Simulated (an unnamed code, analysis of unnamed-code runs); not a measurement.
# A hop of F in Rb2SiAs2 (Ibam), charge −1, part 2 of 3

Wanted: path and barrier of a jump of F in Rb2SiAs2 (Ibam) at charge −1. The case: F_i hop between interstitial places, in a cell of 40 host atoms with 1 F put in.

unnamed code; plane-wave PAW DFT, PBEsol; nudged elastic band between two relaxed defect structures at fixed charge in a uniform background.

So far: The structure; Relaxation of the start point, charge −1; Relaxation of the end point, charge −1.

## (4) Nudged elastic band, charge −1

3 movable images are laid between the ends on straight lines. Each image feels the true force across the path and a spring force along it. The highest image is set to climb to the top of the path.

This step: plane-wave PAW DFT, PBEsol; nudged elastic band between two relaxed defect structures at fixed charge in a uniform background.

Contents of qm1.neb/input.yaml:

```yaml
crystal:
  lattice:
    - [0.0, 13.72846988, 6.37153979]
    - [7.22477582, 0.0, 6.37153979]
    - [7.22477582, 13.72846988, 0.0]
  atoms:
    - { symbol: Rb, position: [0.24340726, 0.25214096, 0.90265565] }
    - { symbol: Rb, position: [0.49196174, 0.50919371, 0.1565236] }
    - { symbol: Rb, position: [0.74219352, 0.76780305, 0.38404688] }
    - { symbol: Rb, position: [0.98870771, 0.01041186, 0.65621364] }
    - { symbol: Rb, position: [0.01079093, 0.98823385, 0.34414482] }
    - { symbol: Rb, position: [0.25250036, 0.24300968, 0.60135738] }
    - { symbol: Rb, position: [0.50964521, 0.49155022, 0.84173642] }
    - { symbol: Rb, position: [0.76819057, 0.74177677, 0.10537209] }
    - { symbol: Rb, position: [0.09433618, 0.40610011, 0.2605903] }
    - { symbol: Rb, position: [0.35153791, 0.65241038, 0.50233778] }
    - { symbol: Rb, position: [0.59200889, 0.90644908, 0.75935768] }
    - { symbol: Rb, position: [0.85558166, 0.13383005, 0.01801829] }
    - { symbol: Rb, position: [0.13421749, 0.85517012, 0.99207059] }
    - { symbol: Rb, position: [0.40653041, 0.09395393, 0.23843127] }
    - { symbol: Rb, position: [0.65274348, 0.35107979, 0.49327776] }
    - { symbol: Rb, position: [0.9068445, 0.59156776, 0.74168898] }
    - { symbol: Si, position: [0.1246057, 0.62520496, 0.3743007] }
    - { symbol: Si, position: [0.37259199, 0.87708731, 0.62255853] }
    - { symbol: Si, position: [0.62561589, 0.12418311, 0.8753828] }
    - { symbol: Si, position: [0.87745664, 0.37224231, 0.12726145] }
    - { symbol: Si, position: [0.13275763, 0.61692731, 0.86720366] }
    - { symbol: Si, position: [0.37582064, 0.8739731, 0.12411204] }
    - { symbol: Si, position: [0.61733239, 0.13238124, 0.38260916] }
    - { symbol: Si, position: [0.87439454, 0.37540632, 0.62557437] }
    - { symbol: As, position: [0.03385669, 0.45665032, 0.87093416] }
    - { symbol: As, position: [0.28333844, 0.7168934, 0.11863825] }
    - { symbol: As, position: [0.51568333, 0.99048269, 0.3771909] }
    - { symbol: As, position: [0.78377141, 0.21549721, 0.62015768] }
    - { symbol: As, position: [0.21602384, 0.78325453, 0.38002012] }
    - { symbol: As, position: [0.457008, 0.033489, 0.63807307] }
    - { symbol: As, position: [0.71733698, 0.28289238, 0.88060896] }
    - { symbol: As, position: [0.99087773, 0.51526692, 0.1161476] }
    - { symbol: As, position: [0.12728952, 0.86584025, 0.76553387] }
    - { symbol: As, position: [0.37040271, 0.12993649, 0.03352385] }
    - { symbol: As, position: [0.62113584, 0.3878167, 0.28362386] }
    - { symbol: As, position: [0.86891365, 0.63043792, 0.53309613] }
    - { symbol: As, position: [0.13035168, 0.36999269, 0.46565106] }
    - { symbol: As, position: [0.38821991, 0.62076628, 0.70686304] }
    - { symbol: As, position: [0.63085179, 0.86850406, 0.96706907] }
    - { symbol: As, position: [0.8662652, 0.12691509, 0.24075276] }
    - { symbol: F, position: [0.87504188, 0.87462113, 0.12486835] }
total_charge: -1
basis:
  ecutwfc: 420
  xc_grid: 2
hamiltonian:
  xc: pbesol
kpoints:
  mp_grid: { grid: [1, 1, 1] }
scf:
  occupations: { method: fixed }
  max_iter: 150
output:
  forces: true
neb:
  images: 3
  f_tol: 0.03
  climbing: true
  initial_path: linear
  max_iterations: 45
  order_check: false
  final_atoms:
    - { symbol: Rb, position: [0.23254005, 0.25781816, 0.89391495] }
    - { symbol: Rb, position: [0.49113212, 0.50829546, 0.15763079] }
    - { symbol: Rb, position: [0.74813534, 0.75706452, 0.39739364] }
[... 2 atom lines left out ...]
    - { symbol: Rb, position: [0.25810982, 0.23231778, 0.61556902] }
[... 1 atom line left out ...]
    - { symbol: Rb, position: [0.75710809, 0.74776805, 0.09731849] }
[... 3 atom lines left out ...]
    - { symbol: Rb, position: [0.86661691, 0.14517408, 0.00684852] }
    - { symbol: Rb, position: [0.14573631, 0.866001, 0.98095798] }
[... 4 atom lines left out ...]
    - { symbol: Si, position: [0.38335136, 0.86768441, 0.61642582] }
[... 1 atom line left out ...]
    - { symbol: Si, position: [0.86800156, 0.38302159, 0.13208214] }
[... 2 atom lines left out ...]
    - { symbol: Si, position: [0.62782829, 0.12318203, 0.37668921] }
[... 9 atom lines left out ...]
    - { symbol: As, position: [0.13422229, 0.8729264, 0.75874752] }
[... 6 atom lines left out ...]
    - { symbol: As, position: [0.87319159, 0.13386461, 0.23368008] }
    - { symbol: F, position: [1.12556019, 1.12499746, -0.12545394] }
```

The run is started by

```console
$ dft run input.yaml --threads 4 --pin off --max-ram 7536MiB --backend cpu --events-out ev --progress --plain --runs-dir out
```

Numbers of over 12 decimals in the logs are rounded to 6 here.

The log of the run:

```text
[...]
Warning: neb: disabling space-group detection — the band's intermediate images generally break the endpoint symmetry, so no spatial operation reduces the k-mesh or symmetrises the density, except that a semilocal band can use its path's symmetry ahead of [...]
[...]
parallel-image band execution: 3 concurrent image workers
NEB image 0
Crystal: 41 atoms, lattice volume = 1263.924 Å³
Basis set: ecut = 420 eV, 24677 PW (Γ), exchange–correlation on 216×144×216 points (8 copies of the dense FFT grid, shifted against one another)
Bands: 255, of which v1, the nominal top of the filled ones, is band 212 counted from 1 (211 counted from 0)
Symmetry: 1 space group operations
k-points: 1
[...]
SCF iter   1: F=—  HF=-134263.827820 eV  |F-HF|=—  |Δ(HF+E_count)|=         —  Δρ=5.71e-3  dr2=5.44e-1  ethr=1.77e-3  ⟨swp⟩=5.0  Hψ=815  notcnv=0  defer=40
[...]
SCF iter  10: F=-134263.629174 eV  HF=-134263.629175 eV  |F-HF|=2.92e-8  |Δ(HF+E_count)|=   9.49e-9  Δρ=8.13e-7  dr2=4.28e-8  ethr=2.36e-11  ⟨swp⟩=4.0  Hψ=718  notcnv=0
SCF 1 converged in 10 iterations: F = -134263.629174 eV  dr2 = 4.28e-8
[...]
NSCF: frozen V_eff on 1 k-points
NEB image 4
SCF iter   1: F=—  HF=-134263.827634 eV  |F-HF|=—  |Δ(HF+E_count)|=         —  Δρ=5.71e-3  dr2=5.44e-1  ethr=1.77e-3  ⟨swp⟩=5.0  Hψ=815  notcnv=0  defer=40
[...]
SCF iter  10: F=-134263.629050 eV  HF=-134263.629050 eV  |F-HF|=1.76e-8  |Δ(HF+E_count)|=   5.97e-9  Δρ=8.26e-7  dr2=3.40e-8  ethr=2.36e-11  ⟨swp⟩=2.0  Hψ=885  notcnv=0
SCF 2 converged in 10 iterations: F = -134263.629050 eV  dr2 = 3.40e-8
[...]
NEB end point (image 0): max|allowed force component| = 5.443e-3 eV/Å (the criterion of neb.relax_end_points is 1.000e-2)
NEB end point (image 4): max|allowed force component| = 8.345e-3 eV/Å (the criterion of neb.relax_end_points is 1.000e-2)
NEB image 1
SCF iter   1: F=—  HF=-134262.995070 eV  |F-HF|=—  |Δ(HF+E_count)|=         —  Δρ=5.81e-3  dr2=5.66e-1  ethr=1.77e-3  ⟨swp⟩=5.0  Hψ=816  notcnv=0  defer=40
[...]
SCF iter  10: F=-134262.790781 eV  HF=-134262.790781 eV  |F-HF|=2.95e-8  |Δ(HF+E_count)|=   6.20e-9  Δρ=7.77e-7  dr2=3.92e-8  ethr=2.36e-11  ⟨swp⟩=2.0  Hψ=732  notcnv=0
SCF 3 converged in 10 iterations: F = -134262.790781 eV  dr2 = 3.92e-8
NEB image 2
SCF iter   1: F=—  HF=-134261.981411 eV  |F-HF|=—  |Δ(HF+E_count)|=         —  Δρ=5.75e-3  dr2=5.62e-1  ethr=1.77e-3  ⟨swp⟩=5.0  Hψ=830  notcnv=0  defer=40
[...]
SCF iter  10: F=-134261.780413 eV  HF=-134261.780413 eV  |F-HF|=1.14e-8  |Δ(HF+E_count)|=   8.91e-9  Δρ=7.11e-7  dr2=2.18e-8  ethr=2.36e-11  ⟨swp⟩=3.0  Hψ=755  notcnv=0
SCF 4 converged in 10 iterations: F = -134261.780413 eV  dr2 = 2.18e-8
NEB image 3
SCF iter   1: F=—  HF=-134262.991856 eV  |F-HF|=—  |Δ(HF+E_count)|=         —  Δρ=5.80e-3  dr2=5.66e-1  ethr=1.77e-3  ⟨swp⟩=5.0  Hψ=814  notcnv=0  defer=40
[...]
SCF iter  10: F=-134262.787957 eV  HF=-134262.787957 eV  |F-HF|=1.60e-8  |Δ(HF+E_count)|=  1.75e-10  Δρ=8.25e-7  dr2=3.20e-8  ethr=2.36e-11  ⟨swp⟩=3.0  Hψ=733  notcnv=0
SCF 5 converged in 10 iterations: F = -134262.787957 eV  dr2 = 3.20e-8
NEB iter   1: max|band force component| = 3.362e0 eV/Å  barrier→ = 1.8488 eV  barrier← = 1.8486 eV  Δτ_max = 0.1998 Å  (50 SCF iters)
NEB image 1
[...]
iter 1 solved again at ethr=4.74e-5 eV; its pass at ethr=3.10e-3 eV (dr2=2.01e-1 eV) is discarded
[...]
SCF iter   9: F=-134263.287181 eV  HF=-134263.287181 eV  |F-HF|=1.38e-8  |Δ(HF+E_count)|=   1.16e-7  Δρ=9.67e-7  dr2=5.23e-8  ethr=2.36e-11  ⟨swp⟩=4.0  Hψ=750  notcnv=0
SCF 6 converged in 9 iterations: F = -134263.287181 eV  dr2 = 5.23e-8
NEB image 2
[...]
SCF iter   9: F=-134262.809704 eV  HF=-134262.809705 eV  |F-HF|=3.94e-8  |Δ(HF+E_count)|=   1.35e-7  Δρ=1.22e-6  dr2=8.32e-8  ethr=2.36e-11  ⟨swp⟩=4.0  Hψ=766  notcnv=0
SCF 7 converged in 9 iterations: F = -134262.809704 eV  dr2 = 8.32e-8
NEB image 3
[...]
SCF iter   9: F=-134263.284218 eV  HF=-134263.284218 eV  |F-HF|=1.99e-8  |Δ(HF+E_count)|=   1.21e-7  Δρ=9.99e-7  dr2=5.94e-8  ethr=2.36e-11  ⟨swp⟩=4.0  Hψ=749  notcnv=0
SCF 8 converged in 9 iterations: F = -134263.284218 eV  dr2 = 5.94e-8
NEB iter   2: max|band force component| = 9.057e-1 eV/Å  barrier→ = 0.8195 eV  barrier← = 0.8193 eV  Δτ_max = 0.1853 Å  (27 SCF iters)
NEB image 1
[...]
SCF iter   9: F=-134263.358811 eV  HF=-134263.358811 eV  |F-HF|=1.16e-9  |Δ(HF+E_count)|=   4.92e-8  Δρ=8.92e-7  dr2=3.11e-8  ethr=2.36e-11  ⟨swp⟩=4.0  Hψ=719  notcnv=0
SCF 9 converged in 9 iterations: F = -134263.358811 eV  dr2 = 3.11e-8
NEB image 2
[...]
SCF iter   9: F=-134262.985240 eV  HF=-134262.985240 eV  |F-HF|=1.11e-9  |Δ(HF+E_count)|=   2.52e-8  Δρ=8.66e-7  dr2=3.23e-8  ethr=2.36e-11  ⟨swp⟩=4.0  Hψ=720  notcnv=0
SCF 10 converged in 9 iterations: F = -134262.985240 eV  dr2 = 3.23e-8
NEB image 3
[...]
SCF iter   9: F=-134263.355639 eV  HF=-134263.355639 eV  |F-HF|=2.33e-10  |Δ(HF+E_count)|=   4.93e-8  Δρ=8.57e-7  dr2=2.78e-8  ethr=2.36e-11  ⟨swp⟩=4.0  Hψ=719  notcnv=0
SCF 11 converged in 9 iterations: F = -134263.355639 eV  dr2 = 2.78e-8
NEB iter   3: max|band force component| = 4.771e-1 eV/Å  barrier→ = 0.6439 eV  barrier← = 0.6438 eV  CI = image 2  Δτ_max = 0.1416 Å  (27 SCF iters)
[...]
NEB iter   4: max|band force component| = 1.508e-1 eV/Å  barrier→ = 0.5818 eV  barrier← = 0.5817 eV  CI = image 2  Δτ_max = 0.0646 Å  (26 SCF iters)
[...]
NEB iter   5: max|band force component| = 6.095e-2 eV/Å  barrier→ = 0.5667 eV  barrier← = 0.5666 eV  CI = image 2  Δτ_max = 0.0271 Å  (24 SCF iters)
[...]
NEB iter   6: max|band force component| = 3.799e-2 eV/Å  barrier→ = 0.5623 eV  barrier← = 0.5621 eV  CI = image 2  Δτ_max = 0.0254 Å  (21 SCF iters)
[...]
NEB iter   7: max|band force component| = 3.530e-2 eV/Å  barrier→ = 0.5613 eV  barrier← = 0.5612 eV  CI = image 2  Δτ_max = 0.0427 Å  (21 SCF iters)
[...]
NEB iter   8: max|band force component| = 6.664e-2 eV/Å  barrier→ = 0.5604 eV  barrier← = 0.5603 eV  CI = image 2  Δτ_max = 0.0213 Å  (23 SCF iters)
NEB image 1
[...]
SCF iter   7: F=-134263.427743 eV  HF=-134263.427743 eV  |F-HF|=2.13e-8  |Δ(HF+E_count)|=   7.66e-8  Δρ=2.18e-6  dr2=7.96e-8  ethr=2.36e-11  ⟨swp⟩=4.0  Hψ=762  notcnv=0
SCF 27 converged in 7 iterations: F = -134263.427743 eV  dr2 = 7.96e-8
NEB image 2
[...]
SCF iter   5: F=-134263.069040 eV  HF=-134263.069040 eV  |F-HF|=3.29e-8  |Δ(HF+E_count)|=   2.13e-7  Δρ=2.35e-6  dr2=9.89e-8  ethr=2.36e-11  ⟨swp⟩=4.0  Hψ=900  notcnv=0
SCF 28 converged in 5 iterations: F = -134263.069040 eV  dr2 = 9.89e-8
NEB image 3
[...]
SCF iter   7: F=-134263.426500 eV  HF=-134263.426500 eV  |F-HF|=2.16e-8  |Δ(HF+E_count)|=   6.87e-8  Δρ=2.28e-6  dr2=8.45e-8  ethr=2.36e-11  ⟨swp⟩=5.0  Hψ=765  notcnv=0
SCF 29 converged in 7 iterations: F = -134263.426500 eV  dr2 = 8.45e-8
NEB image 1
[...]
NEB image 3
[...]
NEB image 2
[...]
the band table was solved once a step of the walk had ended and its energy, with any forces and stress, was formed, with the checks that follow a solve (1098 applications of the Hamiltonian). They found nothing against the state; [...]
NEB iter   9: max|band force component| = 1.929e-2 eV/Å  barrier→ = 0.5601 eV  barrier← = 0.5600 eV  CI = image 2  Δτ_max = 0.0000 Å  (19 SCF iters)
SCF converged after 5 iterations
Free energy (F): -134263.069040 eV
[...]
Internal energy: -134263.069040 eV  (E = F + TS)
E sigma→0 (E₀):  -134263.069040 eV
Fermi energy:    6.115463 eV
[...]
--- Forces (eV/Å), atoms counted from 1 ---
  atom   1  Rb     0.00496852    -0.00118709     0.00317357
  atom   2  Rb    -0.00329439     0.00172327    -0.00001086
  atom   3  Rb     0.00493726    -0.00132353    -0.00315643
  [... 2 atoms left out ...]
  atom   6  Rb    -0.00559994     0.00000582     0.00389737
  [... 1 atom left out ...]
  atom   8  Rb    -0.00561367     0.00022943    -0.00389258
  [... 3 atoms left out ...]
  atom  12  Rb     0.00603253     0.00181325     0.00001914
  atom  13  Rb    -0.00291919    -0.00082431     0.00005325
  [... 6 atoms left out ...]
  atom  20  Si    -0.00291800     0.00325025    -0.00244589
  [... 12 atoms left out ...]
  atom  33  As    -0.00516406     0.00727209     0.00002584
  [... 6 atoms left out ...]
  atom  40  As     0.00363795    -0.00658660     0.00005212
  atom  41  F      0.00003451     0.00030404    -0.00054241
  max |Σ_I F_I| component: 2.20e-4 eV/Å
--- Band table (eV) ---
[...]
this run last wrote the band of iteration 9 to <dir>
--- NEB band (5 images, 9 band iterations, 238 SCF iterations) ---
  forward barrier  = 0.560135 eV
  backward barrier = 0.560010 eV
  climbing image's point = of an order that was not read
  energies are F+E_penalty+E_count in eV, relative to image 0
  image     s (Å)  Δ vs image 0  max|band force component| (eV/Å)
      0    0.0000      0.000000                                 —
      1    1.0060      0.201431                          1.299e-2
  *   2    2.0125      0.560135                          9.114e-3
      3    3.0175      0.202674                          1.929e-2
      4    4.0218      0.000125                                 —
  climbing-image geometry (image 2):
  cell:  # Å, volume = 1263.9238 Å³
    - [0.0, 13.72846988, 6.37153979]
    - [7.22477582, 0.0, 6.37153979]
    - [7.22477582, 13.72846988, 0.0]
  atoms:
    - { symbol: Rb, position: [0.218464, 0.234916, 0.914174] }
    - { symbol: Rb, position: [0.490444, 0.509857, 0.158850] }
    - { symbol: Rb, position: [0.765431, 0.781870, 0.367199] }
    - { symbol: Rb, position: [0.987700, 0.012595, 0.653907] }
    - { symbol: Rb, position: [0.012977, 0.987318, 0.345306] }
    - { symbol: Rb, position: [0.235228, 0.217998, 0.632155] }
    - { symbol: Rb, position: [0.510244, 0.490056, 0.840360] }
    - { symbol: Rb, position: [0.782335, 0.765124, 0.085051] }
    - { symbol: Rb, position: [0.091334, 0.404145, 0.260764] }
    - { symbol: Rb, position: [0.358740, 0.641586, 0.495282] }
    - { symbol: Rb, position: [0.596148, 0.908960, 0.755955] }
    - { symbol: Rb, position: [0.829560, 0.170760, 0.023899] }
    - { symbol: Rb, position: [0.171241, 0.829075, 0.975147] }
    - { symbol: Rb, position: [0.404536, 0.090962, 0.243277] }
    - { symbol: Rb, position: [0.642003, 0.358324, 0.503871] }
    - { symbol: Rb, position: [0.909331, 0.595758, 0.738476] }
    - { symbol: Si, position: [0.126493, 0.623580, 0.373751] }
    - { symbol: Si, position: [0.380709, 0.867484, 0.615214] }
    - { symbol: Si, position: [0.623964, 0.126107, 0.875711] }
    - { symbol: Si, position: [0.867888, 0.380312, 0.136056] }
    - { symbol: Si, position: [0.132832, 0.619611, 0.863085] }
    - { symbol: Si, position: [0.376712, 0.873803, 0.123535] }
    - { symbol: Si, position: [0.620008, 0.132428, 0.383942] }
    - { symbol: Si, position: [0.874189, 0.376328, 0.625482] }
    - { symbol: As, position: [0.022971, 0.461464, 0.879608] }
    - { symbol: As, position: [0.287470, 0.712830, 0.117693] }
    - { symbol: As, position: [0.538856, 0.977346, 0.363730] }
    - { symbol: As, position: [0.783543, 0.216745, 0.619874] }
    - { symbol: As, position: [0.217116, 0.783173, 0.379376] }
    - { symbol: As, position: [0.461886, 0.022545, 0.635412] }
    - { symbol: As, position: [0.713232, 0.287068, 0.881535] }
    - { symbol: As, position: [0.977771, 0.538432, 0.119522] }
    - { symbol: As, position: [0.141347, 0.858977, 0.743452] }
    - { symbol: As, position: [0.369201, 0.128940, 0.032607] }
    - { symbol: As, position: [0.613963, 0.386350, 0.289753] }
    - { symbol: As, position: [0.871358, 0.631091, 0.530442] }
    - { symbol: As, position: [0.129327, 0.368817, 0.468778] }
    - { symbol: As, position: [0.386758, 0.613554, 0.709377] }
    - { symbol: As, position: [0.631474, 0.870972, 0.966639] }
    - { symbol: As, position: [0.859365, 0.140960, 0.255706] }
    - { symbol: F, position: [1.000349, 0.999893, -0.000426] }
```

Wall time 73 s (4 threads of AMD EPYC 9R45, shared host); peak memory 4 GiB.

Reading the cycles: dr2 is the Hartree energy of the density residual (eV), the measure of convergence; HF is the Harris–Foulkes estimate of the energy, which meets the free energy F at convergence.

Images along the path:

| image | path (Å) | energy (eV) | F41: x, y, z (Å) |
| --- | --- | --- | --- |
| 0 | 0.000 | 0.0000 | 7.221, 13.727, 11.148 |
| 1 | 1.006 | 0.2014 | 7.222, 13.729, 11.822 |
| 2 | 2.012 | 0.5601 | 7.221, 13.727, 12.745 |
| 3 | 3.017 | 0.2027 | 7.222, 13.729, 13.665 |
| 4 | 4.022 | 0.0001 | 7.221, 13.730, 14.340 |

Read from the output:

| Property | Result |
| --- | --- |
| free energy | -134263.0690 eV |
| barrier forward | 0.5601 eV |
| barrier backward | 0.5600 eV |
| end less start | 1.25e-4 eV |
| hop length | 3.191 Å |

Track of the atom that was set to move:

| image | x (Å) | y (Å) | z (Å) | nearest neighbour | distance (Å) |
| --- | --- | --- | --- | --- | --- |
| 0 | 7.221 | 13.73 | 11.15 | Rb | 2.56 |
| 1 | 7.222 | 13.73 | 11.82 | Rb | 2.512 |
| 2 | 7.221 | 13.73 | 12.74 | Rb | 2.456 |
| 3 | 7.222 | 13.73 | 13.66 | Rb | 2.512 |
| 4 | 7.221 | 13.73 | 14.34 | Rb | 2.559 |

The band met its tolerance of 0.03 eV/Å after 9 iterations, with image 2 on top (the start counts as 0). F41, which moves farthest between the ends, has 4 Rb at 2.56 Å nearest at the start and 2 Rb at 2.46 Å at the top.

(Part 2 of 3 ends here.)

[Logs are printed without paths, hosts, clocks, repeated set-up lines and the standing remarks that a program may print on its own settings, such as how far it seeks lower states.]

[Hosts, paths, dates, database ids (printed as entryN), source tags and the programs' standing remarks are cut or masked in the printed files.]
